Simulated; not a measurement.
**InSe (model structure): convergence and level of theory in optics**

Settings are changed, step by step, from a base run on InSe (model structure). The structure is a model built here, which may or may not match a known phase.

Main program and level: unnamed code; DFT, PBE, plane-wave PAW, default files, scalar-relativistic, independent-particle optical response without local fields.

**1. Set-up**

The cell holds 4 atoms: 2 In and 2 Se. Its edges and angles: a = 4.055 Å, b = 4.055 Å, c = 33.996 Å, α = 90.0°, β = 90.0°, γ = 60.0°. All Ga replaced by In in a single layer of GaSe. Vacuum lies along c. The height across the vacuum is the one that the program set for its solve, not the one typed.

**2. Relaxation**

The structure was built or cut out here, so it is relaxed before any spectrum is computed.

This step: DFT, PBE, plane-wave PAW, default files, scalar-relativistic, relaxation.

File input.yaml:

```yaml
crystal:
  lattice:
    - [4.0549047, 0.0, 0.0]
    - [2.02745236, 3.51165048, 0.0]
    - [0.0, 0.0, 20.74487116]
  atoms:
    - { symbol: In, position: [0.0, 0.0, 0.43689915] }
    - { symbol: In, position: [0.0, 0.0, 0.56304777] }
    - { symbol: Se, position: [0.66666667, 0.66666667, 0.62286881] }
    - { symbol: Se, position: [0.66666667, 0.66666667, 0.37713119] }
  periodic: [true, true, false]
kpoints:
  mp_grid: { grid: [8, 8, 1] }
scf:
  occupations: { method: fermi_dirac, width: 0.05 }
hamiltonian:
  xc: pbe
  pseudopotentials: { kind: paw }
output:
  forces: true
  stress: true
relax:
  f_tol: 0.02
  max_steps: 50
  cell: {}
```

The run is started by

```sh
$ dft run input.yaml --threads 4 --pin off --max-ram 8192MiB --backend cpu --events-out ev --progress --plain --runs-dir out
```

Numbers of over 12 decimals in the logs are rounded to 6 here.

The program printed:

```text
[...]
cell:  # Å, volume = 490.8284 Å³
    - [4.083083, -5.8136241993304545e-9, 0]
    - [2.041542, 3.536054, 0]
    - [0, 0, 33.995591]
  atoms:
    - { symbol: In, position: [1.8777666152993363e-17, 1.7955818719827144e-17, 0.263555] }
    - { symbol: In, position: [1.8229767863315086e-17, 1.9051615296481306e-17, 0.346651] }
    - { symbol: Se, position: [0.666667, 0.666667, 0.384158] }
    - { symbol: Se, position: [0.666667, 0.666667, 0.226048] }
[key lines of the parts left out:]
SCF converged after 7 iterations
Free energy (F): -22135.939675 eV
Fermi energy:    -5.176444 eV
P = ½ c Tr σ = 0.0182 N/m
```

Wall time 14 s (4 threads of Intel Xeon Platinum 8488C (Sapphire Rapids), shared host); peak memory 0.9 GiB.

With the open boundary the program solves in a cell lengthened to 34.0 Å along the normal; volumes below are of that cell.

Step by step:

| step | energy less that of the first step (eV) | largest force component (eV/Å) | volume (Å³) |
| --- | --- | --- | --- |
| 1 | 0.0000 | 1.0381 | 484.08 |
| 2 | -0.1296 | 0.3405 | 488.76 |
| 3 | -0.1468 | 0.1353 | 489.60 |
| 4 | -0.1490 | 0.0268 | 490.53 |
| 5 | -0.1491 | 0.0029 | 490.83 |
| 6* | -0.1494 | 0.0028 | 490.83 |

Relaxation steps marked * repeat the geometry before them on a plane-wave basis chosen anew for their cell, so energy and pressure can jump there.

Forces are held to the 12 operations that the run works with; a distortion that breaks them can't arise in this run.

| cell as run | before | after | change |
| --- | --- | --- | --- |
| a (Å) | 4.055 | 4.083 | +0.7 % |
| b (Å) | 4.055 | 4.083 | +0.7 % |

The atoms that moved most (Å, along periodic axes as changes of fractional coordinates times the final cell, across vacuum about the mean position):

| atom | dx | dy | dz | length |
| --- | --- | --- | --- | --- |
| Se3 | 0.000 | 0.000 | 0.139 | 0.139 |
| Se4 | 0.000 | 0.000 | -0.139 | 0.139 |
| In1 | 0.000 | 0.000 | -0.104 | 0.104 |
| In2 | 0.000 | 0.000 | 0.104 | 0.104 |

Final coordinates:

```xyz
4
Lattice="4.0831 0.0000 0.0000 2.0415 3.5361 0.0000 0.0000 0.0000 33.9956" Properties=species:S:1:pos:R:3
In    0.0000    0.0000    8.9597
In    0.0000    0.0000   11.7846
Se    4.0831    2.3574   13.0597
Se    4.0831    2.3574    7.6847
```

The relaxation ends with a largest force component of 0.0028 eV/Å.

**3. Spectrum**

The spectrum is a sum over vertical transitions between filled and empty bands at the fixed density, so many empty bands are needed.

This step: DFT, PBE, plane-wave PAW, default files, scalar-relativistic, independent-particle optical response without local fields.

File input.yaml:

```yaml
crystal:
  lattice:
    - [4.0830832647, -5.8e-09, 0.0]
    - [2.0415416374, 3.5360538301, 0.0]
    - [0.0, 0.0, 20.38]
  atoms:
    - { symbol: In, position: [0.0, 0.0, 0.4306943564] }
    - { symbol: In, position: [0.0, 0.0, 0.5693056436] }
    - { symbol: Se, position: [0.6666666667, 0.6666666667, 0.6318699145] }
    - { symbol: Se, position: [0.6666666667, 0.6666666667, 0.3681300855] }
kpoints:
  mp_grid: { grid: [8, 8, 1] }
scf:
  occupations: { method: fixed }
hamiltonian:
  xc: pbe
  pseudopotentials: { kind: paw }
output:
  optics:
    e_range: [0, 15]
    de: 0.05
    sigma: 0.1
    nscf_kmesh: { grid: [15, 15, 1] }
    bands: { spectra_wanted_up_to: 15 }
```

The program printed:

```text
[...]
Crystal: 4 atoms, lattice volume = 294.246 Å³
Basis set: ecut = 420 eV, 5733 PW (Γ)
Bands: 35, of which v1, the nominal top of the filled ones, is band 29 counted from 1 (28 counted from 0)
[...]
k-points: 10 of 64 (time reversal used)
[...]
SCF 1 converged in 10 iterations: F = -22135.939669 eV  dr2 = 4.36e-13
[...]
SCF converged after 10 iterations
Free energy (F): -22135.939669 eV
[...]
Fermi energy:    -0.958775 eV
[...]
(head of the table of spectra)
# eps_inf(xx yy zz) = 4.143770 4.143770 4.192327
# eps_inf_bands = all
# eps_inf_summed_bands(xx yy zz) = 4.097355 4.097355 4.145881
# eps_inf_completed(xx yy zz) = 4.143770 4.143770 4.192327
# k_sum = mesh_cells
# eps2_relative_error = 0.0011
# eps_inf_relative_error = 0.0039
# f_sum_n_eff(xx yy zz) = 23.689820 23.689820 23.659968 of n_electrons = 58.000000
# f_sum_n_eff_momentum_only(xx yy zz) = 19.230798 19.230798 19.181437
# n_bands = 91
# n_bands_set_by = photon_energy
# valid_up_to_ev = 20.714995
# evaluated_top_ev = 70.100000
# all_electron_strengths = true
# band_completion = completed
# lanczos_steps = 7
# wanted_up_to_ev = 15.000000
# change_inside_cells = 0.0007 (estimated)
```

Wall time 44 s (4 threads); peak memory 1.6 GiB; 2.7 min of CPU time.

Read-outs, printed or worked out from the files:

* static polarisability along x: 5.099 Å
* onset (0.5 % absorbance, or the direct gap if higher): 1.857 eV
* strongest absorbance peak: 4.193 eV
* peak absorbance: 24.86 %
* least direct gap on the mesh: 1.474 eV
* bands summed: 91
* spectra valid up to: 20.71 eV
* program's estimate of the k-sum error in Im epsilon: 0.11 %
* electrons in the f-sum: 23.69

The absorbance of the free sheet, E ∥ x or y has structure finer than the step of the table below, so its rows give means over 0.5 eV, whole bins alone (the curve runs from 0 to 15 eV). Peaks (eV: height): 4.20: 24.8, 5.05: 16.6, 6.10: 21.5, 8.95: 9.60.

The absorbance of the free sheet, E ∥ x or y by photon energy; means over each step:

| photon energy (eV) | absorbance of the free sheet, E ∥ x or y (%) |
| --- | --- |
| 1.5 | 0.00119 |
| 2.0 | 1.79 |
| 2.5 | 2.72 |
| 3.0 | 6.98 |
| 3.5 | 16.6 |
| 4.0 | 23.7 |
| 4.5 | 17.3 |
| 5.0 | 14.4 |
| 5.5 | 14.0 |
| 6.0 | 18.5 |
| 6.5 | 15.5 |
| 7.0 | 10.7 |
| 7.5 | 8.49 |
| 8.0 | 8.32 |
| 8.5 | 5.77 |
| 9.0 | 7.71 |
| 9.5 | 7.59 |
| 10.0 | 5.31 |
| 10.5 | 4.77 |
| 11.0 | 3.80 |
| 11.5 | 3.10 |
| 12.0 | 2.93 |
| 12.5 | 2.52 |
| 13.0 | 2.70 |
| 13.5 | 2.77 |
| 14.0 | 3.30 |
| 14.5 | 3.02 |

**4. Spin-orbit coupling**

Does spin-orbit coupling matter here? It needs spinor wave functions, so it costs several times more.

This step: DFT, PBE, plane-wave PAW, default files, with spin-orbit coupling, independent-particle optical response without local fields.

input.yaml, as its differences from that of step 3:

```diff
@@ -16,3 +16,6 @@
   xc: pbe
-  pseudopotentials: { kind: paw }
+  pseudopotentials: { kind: paw_fr }
+magnetization:
+  noncollinear: true
+  spin_orbit: true
 output:
```

The program printed:

```text
[...]
Crystal: 4 atoms, lattice volume = 294.246 Å³
Basis set: ecut = 420 eV, 5733 PW (Γ)
Bands: 70, of which v1, the nominal top of the filled ones, is band 58 counted from 1 (57 counted from 0)
[...]
k-points: 10 of 64 (time reversal used)
[...]
SCF 1 converged in 13 iterations: F = -22140.112809 eV  dr2 = 6.35e-13
[...]
SCF converged after 13 iterations
Magnetization: |M| = 0.0000 μB,  M = (+0.0000, +0.0000, +0.0000) μB
[...]
Free energy (F): -22140.112809 eV
[...]
Fermi energy:    -0.933893 eV
[...]
(head of the table of spectra)
# eps_inf(xx yy zz) = 4.164959 4.164959 4.187602
# eps_inf_bands = all
# eps_inf_summed_bands(xx yy zz) = 4.118253 4.118253 4.140895
# eps_inf_completed(xx yy zz) = 4.164959 4.164959 4.187602
# k_sum = mesh_cells
# eps2_relative_error = 0.0009
# eps_inf_relative_error = 0.0039
# f_sum_n_eff(xx yy zz) = 23.636885 23.636885 23.604181 of n_electrons = 58.000000
# f_sum_n_eff_momentum_only(xx yy zz) = 19.203759 19.203759 19.155138
# n_bands = 181
# n_bands_set_by = photon_energy
# valid_up_to_ev = 20.673448
# evaluated_top_ev = 70.650000
# all_electron_strengths = true
# band_completion = completed
# lanczos_steps = 7
# wanted_up_to_ev = 15.000000
# change_inside_cells = 0.0007 (estimated)
```

Wall time 6.2 min (4 threads); peak memory 3.7 GiB.

This step gave:

| Quantity | Value |
| --- | --- |
| static polarisability along x | 5.133 Å |
| onset (0.5 % absorbance, or the direct gap if higher) | 1.738 eV |
| strongest absorbance peak | 4.130 eV |
| peak absorbance | 24.44 % |
| least direct gap on the mesh | 1.429 eV |
| bands summed | 181 |
| spectra valid up to | 20.67 eV |
| program's estimate of the k-sum error in Im epsilon | 0.09 % |
| electrons in the f-sum | 23.64 |

The absorbance of the free sheet has structure finer than the step of the table below, so its rows give means over 0.5 eV, whole bins alone (the curve runs from 0 to 15 eV). Peaks (eV: height): base run 4.20: 24.8, 5.05: 16.6, 6.10: 21.5, 8.95: 9.60; spin-orbit coupling 4.15: 24.4, 5.05: 17.3, 6.05: 20.4, 8.95: 9.19.

The runs together. The absorbance of the free sheet by photon energy; means over each step:

| photon energy (eV) | base run (%) | spin-orbit coupling (%) |
| --- | --- | --- |
| 1.0 | 0 | 8.1e-5 |
| 1.5 | 0.00119 | 0.165 |
| 2.0 | 1.79 | 1.69 |
| 2.5 | 2.72 | 2.83 |
| 3.0 | 6.98 | 7.42 |
| 3.5 | 16.6 | 16.4 |
| 4.0 | 23.7 | 23.5 |
| 4.5 | 17.3 | 17.3 |
| 5.0 | 14.4 | 15.2 |
| 5.5 | 14.0 | 13.0 |
| 6.0 | 18.5 | 18.5 |
| 6.5 | 15.5 | 15.3 |
| 7.0 | 10.7 | 10.5 |
| 7.5 | 8.49 | 8.75 |
| 8.0 | 8.32 | 8.39 |
| 8.5 | 5.77 | 5.88 |
| 9.0 | 7.71 | 7.67 |
| 9.5 | 7.59 | 7.51 |
| 10.0 | 5.31 | 5.37 |
| 10.5 | 4.77 | 4.84 |
| 11.0 | 3.80 | 3.82 |
| 11.5 | 3.10 | 3.07 |
| 12.0 | 2.93 | 2.97 |
| 12.5 | 2.52 | 2.54 |
| 13.0 | 2.70 | 2.72 |
| 13.5 | 2.77 | 2.79 |
| 14.0 | 3.30 | 3.31 |
| 14.5 | 3.02 | 3.00 |

The static polarisability goes from 5.10 to 5.13 Å, the least direct gap goes from 1.47 to 1.43 eV, the onset goes from 1.86 to 1.74 eV and the strongest peak goes from 4.19 to 4.13 eV, at 8.6 times the base run's time.

**5. Biaxial strain, x -2.0 %, y -2.0 %**

How does the response follow a deformation of the cell?

This step: DFT, PBE, plane-wave PAW, default files, scalar-relativistic, independent-particle optical response without local fields.

input.yaml, the sections that differ from step 4:

```yaml
crystal:
  lattice:
    - [4.0014215994, -5.7e-09, 0.0]
    - [2.0007108047, 3.4653327535, 0.0]
    - [0.0, 0.0, 20.38]
  atoms:
    - { symbol: In, position: [0.0, 0.0, 0.4306943564] }
    - { symbol: In, position: [0.0, 0.0, 0.5693056436] }
    - { symbol: Se, position: [0.6666666667, 0.6666666667, 0.6318699145] }
    - { symbol: Se, position: [0.6666666667, 0.6666666667, 0.3681300855] }
hamiltonian:
  xc: pbe
  pseudopotentials: { kind: paw }
# kpoints, scf, output: as in step 4
# magnetization: removed
```

The program printed:

```text
[...]
Crystal: 4 atoms, lattice volume = 282.594 Å³
Basis set: ecut = 420 eV, 5565 PW (Γ)
Bands: 35, of which v1, the nominal top of the filled ones, is band 29 counted from 1 (28 counted from 0)
[...]
k-points: 10 of 64 (time reversal used)
[...]
SCF 1 converged in 10 iterations: F = -22135.901917 eV  dr2 = 5.00e-13
[...]
SCF converged after 10 iterations
Free energy (F): -22135.901917 eV
[...]
Fermi energy:    -0.794691 eV
[...]
(head of the table of spectra)
# eps_inf(xx yy zz) = 4.104127 4.104127 4.098782
# eps_inf_bands = all
# eps_inf_summed_bands(xx yy zz) = 4.056140 4.056140 4.050771
# eps_inf_completed(xx yy zz) = 4.104127 4.104127 4.098782
# k_sum = mesh_cells
# eps2_relative_error = 0.0011
# eps_inf_relative_error = 0.0039
# f_sum_n_eff(xx yy zz) = 23.778801 23.778801 23.746722 of n_electrons = 58.000000
# f_sum_n_eff_momentum_only(xx yy zz) = 19.219707 19.219707 19.175765
# n_bands = 89
# n_bands_set_by = photon_energy
# valid_up_to_ev = 20.641987
# evaluated_top_ev = 70.250000
# all_electron_strengths = true
# band_completion = completed
# lanczos_steps = 7
# wanted_up_to_ev = 15.000000
# change_inside_cells = 0.0008 (estimated)
```

Elapsed: 40 s, on 4 threads; peak memory 1.5 GiB; 2.5 min of CPU time.

Numbers from this step:

| Item | Value |
| --- | --- |
| static polarisability along x | 5.034 Å |
| onset (0.5 % absorbance, or the direct gap if higher) | 1.995 eV |
| strongest absorbance peak | 3.917 eV |
| peak absorbance | 26.67 % |
| least direct gap on the mesh | 1.721 eV |
| bands summed | 89 |
| spectra valid up to | 20.64 eV |
| program's estimate of the k-sum error in Im epsilon | 0.11 % |
| electrons in the f-sum | 23.78 |

The atoms keep their fractional positions in the strained cell; they aren't relaxed.

The absorbance of the free sheet has structure finer than the step of the table below, so its rows give means over 0.5 eV, whole bins alone (the curve runs from 0 to 15 eV). Peaks (eV: height): base run 4.20: 24.8, 5.05: 16.6, 6.10: 21.5, 8.95: 9.60; biaxial strain, x -2.0 %, y -2.0 % 3.90: 26.6, 6.15: 22.4, 9.10: 9.32.

The runs together. Absorbance of the free sheet against photon energy; means over each step:

| photon energy (eV) | base run (%) | biaxial strain, x -2.0 %, y -2.0 % (%) |
| --- | --- | --- |
| 1.5 | 0.00119 | 0 |
| 2.0 | 1.79 | 1.03 |
| 2.5 | 2.72 | 2.58 |
| 3.0 | 6.98 | 6.35 |
| 3.5 | 16.6 | 13.8 |
| 4.0 | 23.7 | 23.0 |
| 4.5 | 17.3 | 21.4 |
| 5.0 | 14.4 | 13.9 |
| 5.5 | 14.0 | 15.8 |
| 6.0 | 18.5 | 19.2 |
| 6.5 | 15.5 | 16.8 |
| 7.0 | 10.7 | 12.6 |
| 7.5 | 8.49 | 8.59 |
| 8.0 | 8.32 | 9.25 |
| 8.5 | 5.77 | 5.98 |
| 9.0 | 7.71 | 8.07 |
| 9.5 | 7.59 | 7.43 |
| 10.0 | 5.31 | 6.23 |
| 10.5 | 4.77 | 5.22 |
| 11.0 | 3.80 | 4.09 |
| 11.5 | 3.10 | 3.55 |
| 12.0 | 2.93 | 2.88 |
| 12.5 | 2.52 | 2.75 |
| 13.0 | 2.70 | 2.48 |
| 13.5 | 2.77 | 2.65 |
| 14.0 | 3.30 | 3.03 |
| 14.5 | 3.02 | 3.10 |

The static polarisability goes from 5.10 to 5.03 Å, the least direct gap goes from 1.47 to 1.72 eV, the onset goes from 1.86 to 2.00 eV and the strongest peak goes from 4.19 to 3.92 eV, at about the same cost.

**6. A changed input**

In this try the input is made faulty on purpose, to show what that does.

input.yaml, as its differences from that of step 5:

```diff
@@ -2,4 +2,4 @@
   lattice:
-    - [4.0014215994, -5.7e-09, 0.0]
-    - [2.0007108047, 3.4653327535, 0.0]
+    - [4.0830832647, -5.8e-09, 0.0]
+    - [2.0415416374, 3.5360538301, 0.0]
     - [0.0, 0.0, 20.38]
@@ -14,2 +14,3 @@
   occupations: { method: fixed }
+  max_iter: 60
 hamiltonian:
@@ -24 +25,2 @@
     bands: { spectra_wanted_up_to: 15 }
+    scheme: cold
```

The program printed:

```text
Error: YAML parse error: error: line 26 column 13: output.optics.scheme: cold is refused: its kernel is skewed, so a line and its antiresonant partner do not cancel as a pair of levels closes, which can overweight such pairs tenfold and more. Type one of fermi_dirac, gaussian, methfessel_paxton (the default is gaussian). cold is still served as scf.occupations.method
  --> <input>:26:13
   |
24 |     nscf_kmesh: { grid: [15, 15, 1] }
25 |     bands: { spectra_wanted_up_to: 15 }
26 |     scheme: cold
```

Elapsed: 0.02 s, on 4 threads; peak memory 0.032 GiB.

The run ended with an error.

The fault put into the input: cold smearing asked as the line shape (output.optics.scheme = "cold").

The base run's input doesn't have this fault.

**7. Functional LDA**

The cell stays as it is, so only the potential changes with the functional.

This step: DFT, LDA, plane-wave PAW, default files, scalar-relativistic, independent-particle optical response without local fields.

input.yaml, as its differences from that of step 6:

```diff
@@ -14,5 +14,4 @@
   occupations: { method: fixed }
-  max_iter: 60
 hamiltonian:
-  xc: pbe
+  xc: lda
   pseudopotentials: { kind: paw }
@@ -25,2 +24 @@
     bands: { spectra_wanted_up_to: 15 }
-    scheme: cold
```

The program printed:

```text
[...]
Crystal: 4 atoms, lattice volume = 294.246 Å³
Basis set: ecut = 420 eV, 5733 PW (Γ)
Bands: 35, of which v1, the nominal top of the filled ones, is band 29 counted from 1 (28 counted from 0)
[...]
k-points: 10 of 64 (time reversal used)
[...]
SCF 1 converged in 10 iterations: F = -21682.491498 eV  dr2 = 7.33e-13
[...]
SCF converged after 10 iterations
Free energy (F): -21682.491498 eV
[...]
Fermi energy:    -1.216129 eV
[...]
(head of the table of spectra)
# eps_inf(xx yy zz) = 4.360144 4.360144 4.379165
# eps_inf_bands = all
# eps_inf_summed_bands(xx yy zz) = 4.313626 4.313626 4.332641
# eps_inf_completed(xx yy zz) = 4.360144 4.360144 4.379165
# k_sum = mesh_cells
# eps2_relative_error = 0.0011
# eps_inf_relative_error = 0.0039
# f_sum_n_eff(xx yy zz) = 23.800177 23.800177 23.771540 of n_electrons = 58.000000
# f_sum_n_eff_momentum_only(xx yy zz) = 19.275932 19.275932 19.227615
# n_bands = 91
# n_bands_set_by = photon_energy
# valid_up_to_ev = 20.859366
# evaluated_top_ev = 70.450000
# all_electron_strengths = true
# band_completion = completed
# lanczos_steps = 7
# wanted_up_to_ev = 15.000000
# change_inside_cells = 0.0008 (estimated)
```

Run time: 43 s. Hardware: 4 threads; peak memory 1.6 GiB.

This step gave:

| Item | Value |
| --- | --- |
| static polarisability along x | 5.449 Å |
| onset (0.5 % absorbance, or the direct gap if higher) | 1.679 eV |
| strongest absorbance peak | 4.048 eV |
| peak absorbance | 25.20 % |
| least direct gap on the mesh | 1.322 eV |
| bands summed | 91 |
| spectra valid up to | 20.86 eV |
| electrons in the f-sum | 23.80 |

(Continued in part 2 of 2.)

[Logs are printed without paths, hosts, clocks, repeated set-up lines and the standing remarks that a program may print on its own settings, such as how far it seeks lower states.]

[Hosts, paths, dates, database ids (printed as entryN), source tags and the programs' standing remarks are cut or masked in the printed files.]
